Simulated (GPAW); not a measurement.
# Core-hole calculation of the Ag L₃ edge in LiAg (Pm-3m), part 2 of 2

What does one-electron theory with a core hole give for the Ag L₃ edge of LiAg (Pm-3m)?

GPAW 26.7.0; X-ray absorption from dipole matrix elements to empty bands, plane-wave PAW LDA.

So far. Step 2 (Ground state of the crystal): The mesh shows no gap, so the system is treated as a metal and the core electron is put at the Fermi level (neutral cell). Step 3 (Spectrum without a core hole, Ag atom 1): Main maxima below 30 eV (height): 7.2 eV (1.66), 14.2 eV (1.00) and 21.8 eV (1.30). At an L edge the dipole rule selects empty d and s states; the absorber's d shell is nominally full, so the onset shows only d character mixed into the empty bands.

## Step 5: Spectrum with XCH, Ag atom 1

The holes are 7.1 Å apart. In GPAW the data set carries the hole's charge, so charge=0 means a charged cell and charge=-1 a neutral one. The excited electron is kept in the cell, where it fills the lowest empty states and screens the hole. After the field has converged, empty bands are computed with the density fixed and the dipole matrix elements are summed.

The input, xas.py:

```python
import numpy as np
from ase import Atoms
from ase.parallel import parprint, paropen
from gpaw import GPAW, PW, FermiDirac, Mixer, MixerDif, setup_paths
from gpaw.test import gen
setup_paths.insert(0, '.')
gen('Ag', name='fch2p', xcname='LDA', corehole=(2, 1, 1), write_xml=True)
from gpaw.mpi import world
world.barrier()

atoms = Atoms('Ag9Li9',
    cell=[[0, -6.336, 3.168],
     [3.168, 0, 6.336],
     [-6.336, 3.168, 0]],
    scaled_positions=[[0.72222222, 0.38888889, 0.94444444],
     [0.83333333, 0.83333333, 0.16666667],
     [0.05555556, 0.72222222, 0.61111111],
     [0.27777778, 0.61111111, 0.05555556],
     [0.94444444, 0.27777778, 0.38888889],
     [0.5, 0.5, 0.5],
     [0.16666667, 0.16666667, 0.83333333],
     [0.38888889, 0.05555556, 0.27777778],
     [0.61111111, 0.94444444, 0.72222222],
     [0, 0, 0],
     [0.11111111, 0.44444444, 0.22222222],
     [0.33333333, 0.33333333, 0.66666667],
     [0.55555556, 0.22222222, 0.11111111],
     [0.22222222, 0.88888889, 0.44444444],
     [0.77777778, 0.11111111, 0.55555556],
     [0.44444444, 0.77777778, 0.88888889],
     [0.66666667, 0.66666667, 0.33333333],
     [0.88888889, 0.55555556, 0.77777778]],
    pbc=True)
atoms.calc = calc = GPAW(legacy_gpaw=True, mode=PW(500), xc='LDA', setups={0: 'fch2p'},
    kpts={'size': (4, 4, 4), 'gamma': True}, occupations=FermiDirac(0.1),
    charge=-1, mixer=Mixer(0.1, 5, 50), maxiter=150,
    convergence={'density': 0.0001}, txt='scf.txt')
energy = atoms.get_potential_energy() + calc.get_reference_energy()
ef = calc.get_fermi_level()
out = dict(energy=energy, fermi=ef, forces=atoms.get_forces().tolist())
parprint(f'all-electron energy {energy:.4f} eV, Fermi level {ef:.4f} eV')
ev = np.array([[calc.get_eigenvalues(k, s) for k in range(len(calc.get_ibz_k_points()))] for s in range(calc.get_number_of_spins())])
out['homo'], out['lumo'], out['counts'] = ev[ev < ef].max(), ev[ev > ef].min(), sorted(set((ev < ef).sum((0, 2)).tolist()))
out['filled'] = (ev[:, 0] < ef).sum(1).tolist()

from ase.units import Ha
from gpaw.xas import dipole_matrix_elements
nb = int(calc.get_number_of_electrons() / 2) + 173
top, nb = nb, nb + 8 + nb // 12
nscf = calc.fixed_density(kpts={'size': (4, 4, 4), 'gamma': True}, nbands=nb,
    convergence={'bands': top, 'eigenstates': 1e-5}, maxiter=60, txt='nscf.txt')
cell = atoms.cell.array
ops = [cell.T @ U.T @ np.linalg.inv(cell.T) for U in nscf.wfs.kd.symmetry.op_scc]
E = np.arange(-6, 34, 0.1)
fwhm = np.interp(E, [4, 25], [2.4, 3.5])
Y, X, zero, highest = 0, 0, 1e9, 1e9
for spin in range(nscf.get_number_of_spins()):
    wfs = nscf.wfs
    A = dipole_matrix_elements(wfs.setups[0])
    eps = np.zeros((wfs.kd.nibzkpts, nb))
    d = np.zeros((3, A.shape[1], wfs.kd.nibzkpts, nb), complex)
    for kpt in wfs.kpt_u:
        if kpt.s == spin and 0 in kpt.P_ani:
            eps[kpt.k] = kpt.eps_n * Ha
            d[:, :, kpt.k] = (kpt.weight * wfs.nspins / 2) ** 0.5 * np.inner(A, kpt.P_ani[0])
    world.sum(eps)
    world.sum(d)
    T = np.einsum('amkn,bmkn->abkn', d, d.conj()).real
    T = sum(np.einsum('ai,ijkn,bj->abkn', R, T, R) for R in ops) / len(ops)
    empty = eps > ef
    zero, highest = min(zero, eps[empty].min()), min(highest, eps[:, top - 1].min())
    lines = [(eps, T, empty)] if spin == 0 else lines + [(eps, T, empty)]
for eps, T, empty in lines:
    f = np.einsum('aakn->akn', T).reshape(3, -1)
    x = eps.ravel() - zero
    w = np.interp(x, E, fwhm) / 2.35482
    g = np.exp(-0.5 * ((E[:, None] - x) / w) ** 2) / (w * (2 * np.pi) ** 0.5)
    Y = Y + (f * empty.ravel()) @ g.T
    X = X + (f * ~empty.ravel()) @ g.T
out.update(E=E.round(2).tolist(), xas=Y.tolist(), xes=X.tolist(), zero=zero, valid=highest - zero, nk=len(eps), nb=nb)
for i in range(0, len(E), 10):
    parprint(f'{E[i]:7.2f}', *(f'{v:10.3e}' for v in Y[:, i]))
import json
with paropen('out.json', 'w') as f:
    json.dump(out, f)
```

Started as:

```bash
OMP_NUM_THREADS=1 mpirun -n 4 gpaw python xas.py
```

Numbers of over 12 decimals in the logs are rounded to 6 here.

The program printed:

```text
Input parameters:
  charge: -1
  convergence: {density: 0.0001}
  kpts: {gamma: True,
         size: (4, 4, 4)}
  maxiter: 150
  mixer: {backend: pulay,
          beta: 0.1,
          method: separate,
          nmaxold: 5,
          weight: 50}
  mode: {ecut: 500.0,
         name: pw}
  occupations: {fixmagmom: False,
                name: fermi-dirac,
                width: 0.1}
  setups: {0: fch2p}

Initialize ...

[... PAW data sets ...]

Reference energy: -1298573.361452  # eV

Spin-paired calculation

[... convergence settings ...]
Symmetries present (total): 1
  [... symmetry matrices ...]

64 k-points: 4 x 4 x 4 Monkhorst-Pack grid + [1/8,1/8,1/8]
36 k-points in the irreducible part of the Brillouin zone
       k-points in crystal coordinates                weights
   0:     0.00000000    0.00000000    0.00000000          1/64
   1:     0.00000000    0.00000000    0.25000000          2/64
   2:     0.00000000    0.00000000    0.50000000          1/64
   3:     0.00000000    0.25000000   -0.25000000          2/64
   4:     0.00000000    0.25000000    0.00000000          2/64
   5:     0.00000000    0.25000000    0.25000000          2/64
   6:     0.00000000    0.25000000    0.50000000          2/64
   7:     0.00000000    0.50000000    0.00000000          1/64
   8:     0.00000000    0.50000000    0.25000000          2/64
   9:     0.00000000    0.50000000    0.50000000          1/64
          ...
  35:     0.50000000    0.50000000    0.50000000          1/64

Wave functions: Plane wave expansion
  Cutoff energy: 500.000 eV
  Number of coefficients (min, max): 7248, 7322
  Pulay-stress correction: 0.000000 eV/Ang^3 (de/decut=0.000000)
  Using FFTW library
  Wavefunction extrapolation:
    Improved wavefunction reuse through dual PAW basis

Occupation numbers: Fermi-Dirac:
  width: 0.1000  # eV

Eigensolver
   Davidson(niter=2)

Densities:
  Coarse grid: 40*40*40 grid
  Fine grid: 80*80*80 grid
  Total Charge: 0.000000

Density mixing:
  Method: separate
  Backend: pulay
  Linear mixing parameter: 0.1
  old densities: 5
  Width of damping distribution: 1.1
  Damping of long wavelength oscillations: 50

[... Hamiltonian set-up ...]
Number of atoms: 18
Number of atomic orbitals: 144
Number of bands in calculation: 102
Number of valence electrons: 163
Bands to converge: occupied

... initialized

Initializing position-dependent things.

Density initialized from atomic densities
Creating initial wave functions:
  102 bands from LCAO basis set

                Ag
              Li     LAg
            Li    ALi

         Ag      Ag     Ag
              LAg    Li
           ALi     Li
                 Ag

                     Li

Atomic positions and initial magnetic moments

Positions:
   0 Ag    -4.752000   -1.584000    4.752000    ( 0.0000,  0.0000,  0.0000)
   1 Ag     1.584000   -4.752000    7.920000    ( 0.0000,  0.0000,  0.0000)
   2 Ag    -1.584000    1.584000    4.752000    ( 0.0000,  0.0000,  0.0000)
   3 Ag     1.584000   -1.584000    4.752000    ( 0.0000,  0.0000,  0.0000)
   4 Ag    -1.584000   -4.752000    4.752000    ( 0.0000,  0.0000,  0.0000)
   5 Ag    -1.584000   -1.584000    4.752000    ( 0.0000,  0.0000,  0.0000)
   6 Ag    -4.752000    1.584000    1.584000    ( 0.0000,  0.0000,  0.0000)
[...]
15 Li    -3.168000    0.000000    6.336000    ( 0.0000,  0.0000,  0.0000)
  16 Li     0.000000   -3.168000    6.336000    ( 0.0000,  0.0000,  0.0000)
  17 Li    -3.168000   -3.168000    6.336000    ( 0.0000,  0.0000,  0.0000)

Unit cell:
           periodic     x           y           z      points  spacing
  1. axis:    yes    0.000000   -6.336000    3.168000    40     0.1555
  2. axis:    yes    3.168000    0.000000    6.336000    40     0.1555
  3. axis:    yes   -6.336000    3.168000    0.000000    40     0.1555

  Lengths:   7.083863   7.083863   7.083863
  Angles:  113.578178 113.578178  66.421822

Effective grid spacing dv^(1/3) = 0.1647

iter:   1   -78.723064
iter:   2   -69.641100   -1.30  -1.17
iter:   3   -64.664600   -1.22  -1.35
iter:   4   -64.504642   -2.60  -1.77
iter:   5   -64.329918   -2.78  -1.87
iter:   6   -64.253038   -3.06  -2.20
iter:   7   -64.247775   -3.72  -2.67
iter:   8   -64.238135c  -4.14  -2.88
iter:   9   -64.234535c  -4.29  -3.04
iter:  10   -64.234330c  -6.06  -3.46
iter:  11   -64.234392c  -5.34  -3.50
iter:  12   -64.234130c  -5.64  -3.78
iter:  13   -64.234101c  -6.31  -3.96
iter:  14   -64.234102c  -7.52c -4.31c

Converged after 14 iterations.

Dipole moment: (-0.132999, -0.110629, 0.077480) |e|*Ang

Energy contributions relative to reference atoms: (reference = -1298573.361452)

Kinetic:        -19.117476
Potential:       +7.409166
External:        +0.000000
XC:             -53.900593
Entropy (-ST):   -0.212574
Local:           +1.481089
SIC:             +0.000000
--------------------------
Free energy:    -64.340389
Extrapolated:   -64.234102

Showing only first 2 kpts
 Kpt  Band  Eigenvalues  Occupancy
  0    79      3.54030    1.99998
  0    80      3.54419    1.99998
  0    81      4.62719    1.40080
  0    82      4.66215    1.24474

  1    79      3.25275    2.00000
  1    80      3.75423    1.99986
  1    81      3.98648    1.99859
[...]
Fermi level: 4.71211

No gap
No difference between direct/indirect transitions

Forces in eV/Ang:
  0 Ag   -0.00000    0.00000    0.00000
  1 Ag    0.01143   -0.01973    0.01115
  2 Ag   -0.00609    0.00609   -0.00609
  3 Ag   -0.01973    0.01115   -0.01143
  4 Ag   -0.01115    0.01143   -0.01973
  5 Ag    0.01115   -0.01143    0.01973
  6 Ag    0.01973   -0.01115    0.01143
[...]
15 Li    0.10062    0.09725    0.09770
 16 Li   -0.09770    0.10062    0.09725
 17 Li    0.10085   -0.10085    0.10085
Scalar-relativistic atomic LDA calculation for Ag (Silver, Z=47)
Core hole in 2p state (2p occupation: 5.0)
750 radial gridpoints.
|------------------------------------------------|
|------------------------------------------------|
[... the atom generator's iteration count ...]

Energy contributions:
-------------------------
Kinetic:    +5382.049573
XC:          -139.239123
Potential: -10426.692819
-------------------------
Total:      -5183.882370

state      eigenvalue         ekin         rmax
-----------------------------------------------
1s^2.0 :  -935.706073  1180.107589        0.020
2s^2.0 :  -140.979903   246.562069        0.114
2p^5.0 :  -127.535719   235.527054        0.091
3s^2.0 :   -26.643061    69.777410        0.329
3p^6.0 :   -22.103455    65.181279        0.321
3d^10.0:   -14.891474    59.869649        0.266
4s^2.0 :    -4.104533    18.097505        0.804
4p^6.0 :    -2.742751    15.187674        0.851
4d^10.0:    -0.772646     9.230113        0.978
5s^1.0 :    -0.484124     2.113827        2.260
5p^0.0 :    -0.277542     1.241982        2.830
-----------------------------------------------
(units: Bohr and Hartree)

Generating PAW setup
Kinetic energy of the core from tauc = 5328.867514319916
Cutoffs:
rc(s)=2.430
rc(p)=2.510
rc(d)=2.230
rc(vbar)=2.460
rc(comp)=2.370
rc(nct)=2.510

Kinetic energy of the core states: 5196.508577
Charge: 1.0
Core electrons: 29.0
Valence electrons: 17.0
Pseudo-core charge: 0.052912
Shape function alpha=1.780
Pseudo-electron charge 5.158530
state    eigenvalue         norm
--------------------------------
5s(1) :    -0.484124     1.105036
*s    :     0.515876
4p(6) :    -2.742751     0.077046
5p(0) :    -0.277542     1.013030
4d(10):    -0.772646     0.353831
*d    :     0.227354
--------------------------------

Diagonalizing with gridspacing h=0.050

state   all-electron     PAW
-------------------------------
5s:      -0.484124    -0.484379
4p:      -2.742751    -2.743231
4d:      -0.772646    -0.773501
*f:                   -0.020772
-------------------------------
all-electron energy -1298637.5956 eV, Fermi level 4.7121 eV
[...]
31.00  3.963e-06  3.963e-06  3.963e-06
  32.00  3.751e-06  3.751e-06  3.751e-06
  33.00  3.409e-06  3.409e-06  3.409e-06
```

Run time: 13 min. Hardware: 4 MPI ranks of Arm Neoverse V2, shared host; peak memory 1 GiB; 51 min of CPU time.

The Ag L₃ spectrum, Ag atom 1, excited-electron core hole (neutral cell) (energy from the lowest empty level; intensity scaled to a mean of 1 over the first 20 eV):

```
E (eV)  intensity
  -2.0       0.01
  -1.5       0.04
  -1.0       0.08
  -0.5       0.16
   0.0       0.25
   0.5       0.35
   1.0       0.43
   1.5       0.49
   2.0       0.52
   2.5       0.54
   3.0       0.57
   3.5       0.63
   4.0       0.73
   4.5       0.88
   5.0       1.06
   5.5       1.27
   6.0       1.49
   6.5       1.64
   7.0       1.67
   7.5       1.56
   8.0       1.38
   8.5       1.21
   9.0       1.09
   9.5       1.03
  10.0       1.00
  10.5       0.98
  11.0       0.96
  11.5       0.96
  12.0       0.97
  12.5       1.00
  13.0       1.05
  13.5       1.09
  14.0       1.11
  14.5       1.09
  15.0       1.03
  15.5       0.96
  16.0       0.88
  16.5       0.84
  17.0       0.85
  17.5       0.91
  18.0       1.01
  18.5       1.14
  19.0       1.28
  19.5       1.40
  20.0       1.49
  20.5       1.53
  21.0       1.54
  21.5       1.53
  22.0       1.51
  22.5       1.48
  23.0       1.46
  23.5       1.44
  24.0       1.43
  24.5       1.42
  25.0       1.41
  25.5       1.40
  26.0       1.38
  26.5       1.36
  27.0       1.34
  27.5       1.33
  28.0       1.33
  28.5       1.34
  29.0       1.37
  29.5       1.40
  30.0       1.43
  30.5       1.45
  31.0       1.44
  31.5       1.41
  32.0       1.37
```

Main maxima below 30 eV (height): 6.8 eV (1.68), 14.0 eV (1.11) and 21.0 eV (1.54). 

## Step 6: With and without the hole

Both curves are counted from their own zero, so only the shift of weight within the empty states shows.

```
E (eV)  no hole   XCH
  -2.0     0.02  0.01
  -1.0     0.12  0.08
   0.0     0.42  0.25
   1.0     0.71  0.43
   2.0     0.74  0.52
   3.0     0.72  0.57
   4.0     0.79  0.73
   5.0     0.98  1.06
   6.0     1.35  1.49
   7.0     1.65  1.67
   8.0     1.54  1.38
   9.0     1.26  1.09
  10.0     1.12  1.00
  11.0     1.04  0.96
  12.0     0.96  0.97
  13.0     0.94  1.05
  14.0     0.99  1.11
  15.0     0.96  1.03
  16.0     0.82  0.88
  17.0     0.74  0.85
  18.0     0.82  1.01
  19.0     1.01  1.28
  20.0     1.19  1.49
  21.0     1.28  1.54
  22.0     1.30  1.51
  23.0     1.28  1.46
  24.0     1.25  1.43
  25.0     1.23  1.41
  26.0     1.22  1.38
  27.0     1.19  1.34
  28.0     1.16  1.33
  29.0     1.16  1.37
  30.0     1.22  1.43
  31.0     1.29  1.44
  32.0     1.29  1.37
```

With each curve scaled to its own mean, the area from −2 to 6 eV with the hole is 4.4 against 5.1, and the centre of weight from −1 to 20 eV moves by +0.7 eV (first and strongest maxima below 20 eV: 7.2 eV (1.66) and 14.2 eV (1.00) without the hole, 6.8 eV (1.68) and 14.0 eV (1.11) with it): the near-edge weight falls against the higher-lying part.

## Step 7: What came out

```
absorber and edge             : Ag L₃, atom 1 of the ground-state input (counted from 1)
surroundings                  : 8 Li at 2.74 Å and 6 Ag at 3.17 Å (cube and octahedron, as in bcc, site symmetry m-3m)
highest intensity below 24 eV : 6.8 eV above the zero, height 1.68
```

What this shows: The Ag L₃ edge of atom 1, with 8 Li at 2.74 Å and 6 Ag at 3.17 Å (cube and octahedron, as in bcc, site symmetry m-3m), has its highest intensity of the first 24 eV at 6.8 eV above the zero, 1.7 times the mean level of the first 20 eV (Gaussian full width 2.4 eV up to 4 eV, rising linearly to 3.5 eV at 25 eV). With each curve scaled to its own mean, the area from −2 to 6 eV with the hole is 4.4 against 5.1, and the centre of weight from −1 to 20 eV moves by +0.7 eV (first and strongest maxima below 20 eV: 7.2 eV (1.66) and 14.2 eV (1.00) without the hole, 6.8 eV (1.68) and 14.0 eV (1.11) with it): the near-edge weight falls against the higher-lying part. Only the L₃ part is meant: spin–orbit coupling of the core level isn't computed and the L₂ copy isn't added. The script folds with a Gaussian, whereas the core hole's own line is a Lorentzian, so the onset is too steep and the first peak too high. Lifetime broadening is put in by hand, and intensities beyond about 20 eV depend on it and on the partial waves. The structure is a published determination, not relaxed.

[Banner, clock and machine lines of the logs are left out without a mark of their own.]

[Logs are printed without paths, hosts, clocks, repeated set-up lines and the standing remarks that a program may print on its own settings, such as how far it seeks lower states.]

[Hosts, paths, dates, database ids (printed as entryN), source tags and the programs' standing remarks are cut or masked in the printed files.]

[Lists of maxima count a maximum above −3 eV only where it reaches 4 % of the highest in the window and stands out from its surroundings by 2 % of it (1.5 % where it reaches 55 %); shoulders and weaker maxima are passed over, and of the rest the first, up to two pre-edge ones and the few strongest are named.]
